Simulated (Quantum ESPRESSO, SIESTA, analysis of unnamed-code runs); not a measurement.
# GaN (P6_3mc):Sc_Ga, a ladder of methods on one cell (SIESTA)

Question: at which Fermi levels does Sc_Ga in GaN (P6_3mc) change its charge, and how much of the answer depends on the k-points? The model is a cell of 72 host atoms with 1 Ga taken out and 1 Sc put in.

Main program and level: SIESTA 5.4.2; SIESTA numerical-orbital DFT, PBEsol, DZP basis, PseudoDojo 0.4.1 potentials converted to PSML; charged supercells in a uniform background, point-charge correction with alignment at far sites.

The experiments to compare with:

For GaN, wurtzite (bulk crystal), “Studying electronic properties in GaN without electrical contacts using γ-γ vs e−-γ Perturbed Angular Correlations” (2019, pmc:6823545) quotes earlier work: band gap (direct gap at Gamma, earlier experiment) 3.503 ± 0.005 eV [Cited literature value; temperature and sample not stated].

### Step 1. The structure

The cell holds 72 atoms: 35 Ga, 36 N and 1 Sc. Its edges and angles: a = 9.608 Å, b = 9.608 Å, c = 10.426 Å, α = 90.0°, β = 90.0°, γ = 120.0°. It derives from GaN (space group P6_3mc). Nearest the centre at fractional (0.444, 0.556, 0.499): Sc34 at 0.00 Å, N35 at 1.96 Å, N43 at 1.96 Å, N11 at 1.96 Å, N40 at 1.97 Å, Ga33 at 3.20 Å, Ga37 at 3.20 Å, Ga41 at 3.20 Å.

Coordinates:

```xyz
72
Lattice="9.6085 -0.0017 0.0000 -4.8057 8.3203 0.0000 0.0000 0.0000 10.4264" Properties=species:S:1:pos:R:3 pbc="T T T"
Ga    1.6011    0.9242    2.6012
Ga   -0.0002    1.8487    5.2078
N     1.6011    0.9242    4.5663
N    -0.0002    1.8487    1.9597
Ga    1.6011    0.9242    7.8144
Ga   -0.0002    1.8487   10.4210
N     1.6011    0.9242    9.7795
N    -0.0002    1.8487    7.1729
Ga   -0.0008    3.6976    2.6012
Ga   -1.6021    4.6221    5.2078
N    -0.0008    3.6976    4.5663
N    -1.6021    4.6221    1.9597
Ga   -0.0008    3.6976    7.8144
Ga   -1.6021    4.6221   10.4210
N    -0.0008    3.6976    9.7795
N    -1.6021    4.6221    7.1729
Ga   -1.6027    6.4711    2.6012
Ga   -3.2040    7.3955    5.2078
N    -1.6027    6.4711    4.5663
N    -3.2040    7.3955    1.9597
Ga   -1.6027    6.4711    7.8144
Ga   -3.2040    7.3955   10.4210
N    -1.6027    6.4711    9.7795
N    -3.2040    7.3955    7.1729
Ga    4.8039    0.9236    2.6012
Ga    3.2027    1.8481    5.2078
N     4.8039    0.9236    4.5663
N     3.2027    1.8481    1.9597
Ga    4.8039    0.9236    7.8144
Ga    3.2027    1.8481   10.4210
N     4.8039    0.9236    9.7795
N     3.2027    1.8481    7.1729
Ga    3.2020    3.6971    2.6012
Sc    1.6008    4.6215    5.2078
N     3.2020    3.6971    4.5663
N     1.6008    4.6215    1.9597
Ga    3.2020    3.6971    7.8144
Ga    1.6008    4.6215   10.4210
N     3.2020    3.6971    9.7795
N     1.6008    4.6215    7.1729
Ga    1.6001    6.4705    2.6012
Ga   -0.0012    7.3950    5.2078
N     1.6001    6.4705    4.5663
N    -0.0012    7.3950    1.9597
Ga    1.6001    6.4705    7.8144
Ga   -0.0012    7.3950   10.4210
N     1.6001    6.4705    9.7795
N    -0.0012    7.3950    7.1729
Ga    8.0067    0.9231    2.6012
Ga    6.4055    1.8475    5.2078
N     8.0067    0.9230    4.5663
N     6.4055    1.8475    1.9597
Ga    8.0067    0.9231    7.8144
Ga    6.4055    1.8475   10.4210
N     8.0067    0.9230    9.7795
N     6.4055    1.8475    7.1729
Ga    6.4048    3.6965    2.6012
Ga    4.8036    4.6210    5.2078
N     6.4048    3.6965    4.5663
N     4.8036    4.6210    1.9597
Ga    6.4048    3.6965    7.8144
Ga    4.8036    4.6210   10.4210
N     6.4048    3.6965    9.7795
N     4.8036    4.6210    7.1729
Ga    4.8029    6.4699    2.6012
Ga    3.2017    7.3944    5.2078
N     4.8029    6.4699    4.5663
N     3.2017    7.3944    1.9597
Ga    4.8029    6.4699    7.8144
Ga    3.2017    7.3944   10.4210
N     4.8029    6.4699    9.7795
N     3.2017    7.3944    7.1729
```

The host's dielectric constants go in as inputs: (5.90, 5.90, 6.09) for the electrons alone, (10.22, 10.22, 11.31) with the ions, from a response run on this crystal (DFPT, PBEsol, Quantum ESPRESSO) at that run's own cell.

The cell's shortest repeat is 9.6 Å.

The primitive cell was relaxed at this level beforehand, to 46.30 Å³.

The defect-free supercell was relaxed beforehand, from displaced atoms: they ended at most 0.01 Å from the sites they started about, so the symmetric structure holds.

### Step 2. Band edges

Levels are counted from the valence top, which comes from the unit cell, dense mesh; the energy of the host comes from the defect-free supercell at the defects' own k-points, so that the host's part of the sampling error cancels.

The input, host.fdf:

```
SystemName                      GaN
SystemLabel                     host
NumberOfSpecies                 2
NumberOfAtoms                   4
%block ChemicalSpeciesLabel
  1   31 Ga
  2    7 N
%endblock ChemicalSpeciesLabel
LatticeConstant                 1.0 Ang
%block LatticeVectors
     3.202819000    -0.000573000     0.000000000
    -1.601906000     2.773436000     0.000000000
     0.000000000     0.000000000     5.213207000
%endblock LatticeVectors
AtomicCoordinatesFormat         Fractional
%block AtomicCoordinatesAndAtomicSpecies
     0.666630562     0.333369142     0.498961580  1
     0.333369438     0.666630858     0.998961484  1
     0.666630874     0.333369142     0.875909972  2
     0.333369126     0.666630858     0.375910068  2
%endblock AtomicCoordinatesAndAtomicSpecies
%block kgrid.MonkhorstPack
   12   0   0  0.00
    0  12   0  0.00
    0   0   6  0.00
%endblock kgrid.MonkhorstPack
XC.Functional                   GGA
XC.Authors                      PBEsol
PAO.BasisSize                   DZP
PAO.EnergyShift                 0.005 Ry
Mesh.Cutoff                     300 Ry
OccupationFunction              FD
ElectronicTemperature           0.01 eV
MaxSCFIterations                150
SCF.MustConverge                true
SCF.Mixer.Method                Pulay
SCF.Mixer.Weight                0.2
SCF.Mixer.History               10
SCF.DM.Tolerance                1.0e-4
SCF.H.Tolerance                 1.0e-3 eV
WriteForces                     true
Charge.Mulliken                 end
```

The run is started by

```bash
> OMP_NUM_THREADS=1 siesta host.fdf > host.out
```

The log of the run:

```text
Version         : 5.4.2

                           ***********************
                           *  WELCOME TO SIESTA  *
                           ***********************

[...]
reinit: Reading from file host.fdf

reinit: -----------------------------------------------------------------------
reinit: System Name: GaN
reinit: -----------------------------------------------------------------------
reinit: System Label: host
reinit: -----------------------------------------------------------------------

initatom: Reading input for the pseudopotentials and atomic orbitals ----------
Species number:   1 Atomic number:   31 Label: Ga
Species number:   2 Atomic number:    7 Label: N

[... pseudopotential checks and orbital generation ...]

prinput: Basis input

PAO.BasisType split

%block ChemicalSpeciesLabel
    1   31 Ga                      # Species index, atomic number, species label
    2    7 N                       # Species index, atomic number, species label
%endblock ChemicalSpeciesLabel

%block PAO.Basis                 # Define Basis set
# WARNING: This information might be incomplete!
[...]
(Free)E + p*V (eV/cell)    -4718.4940
Target enthalpy (eV/cell)    -4718.4957
[...]
siesta: Final energy (eV):
siesta:  Band Struct. =    -601.886200
siesta:       Kinetic =    3796.423809
siesta:       Hartree =    1186.711170
siesta:         Exch. =   -1214.545394
siesta:         Corr. =     -78.577134
siesta:   Exch.-corr. =   -1293.122527
siesta:  Ion-electron =   -5855.252930
siesta:       Ion-ion =   -2553.255197
siesta:         Total =   -4718.495676
siesta:         Fermi =      -5.456980
[...]
siesta: Stress tensor (static) (eV/Ang**3):
siesta:    -0.000373    0.000314   -0.000000
siesta:     0.000314   -0.000011    0.000000
siesta:    -0.000000    0.000000    0.000276
[...]
siesta: Cell volume =         46.303160 Ang**3
[...]
siesta: Pressure (static):
siesta:                Solid            Molecule  Units
siesta:           0.00000039          0.00000048  Ry/Bohr**3
siesta:           0.00003586          0.00004448  eV/Ang**3
siesta:           0.05745533          0.07125881  kBar
[...]
mulliken: Qtot =       36.000

Mulliken Atomic Populations:
Atom #   charge [q] valence [e]  Species
     1     0.911995   12.088005  Ga
     2     0.911995   12.088005  Ga
     3    -0.911995    5.911995  N
     4    -0.911995    5.911995  N
 Total     0.000000

Job completed
```

Run time: 63 s. Hardware: 1 MPI rank of Arm Neoverse V1, shared host; peak memory 0.25 GiB.

The gap at this level is 1.79 eV.

Test of the sampling: at one point at (¼, ¼, ¼) the host's energy lies 25 meV an atom below its value on the primitive cell's dense mesh, a warning that formation energies at this sampling may be off by tenths of an eV.

(Part 1 of 3 ends here.)

[Logs are printed without paths, hosts, clocks, repeated set-up lines and the standing remarks that a program may print on its own settings, such as how far it seeks lower states.]

[Hosts, paths, dates, database ids (printed as entryN), source tags and the programs' standing remarks are cut or masked in the printed files.]

[For some hosts the program warned that the k-mesh of the response run may be too coarse for force constants and the static dielectric constant; such warnings are not shown here.]

[Charge tables in the logs are Mulliken or Hirshfeld populations, whose sizes and signs can differ; where basis functions stand at a vacancy, SIESTA counts their charge against the missing atom's valence.]

[In relaxation paths of CP2K, step 0 can be the structure after the first move, since the trajectory file begins there, and the last row can be the final structure solved once more.]

[This study's Quantum ESPRESSO runs used version 7.5.]
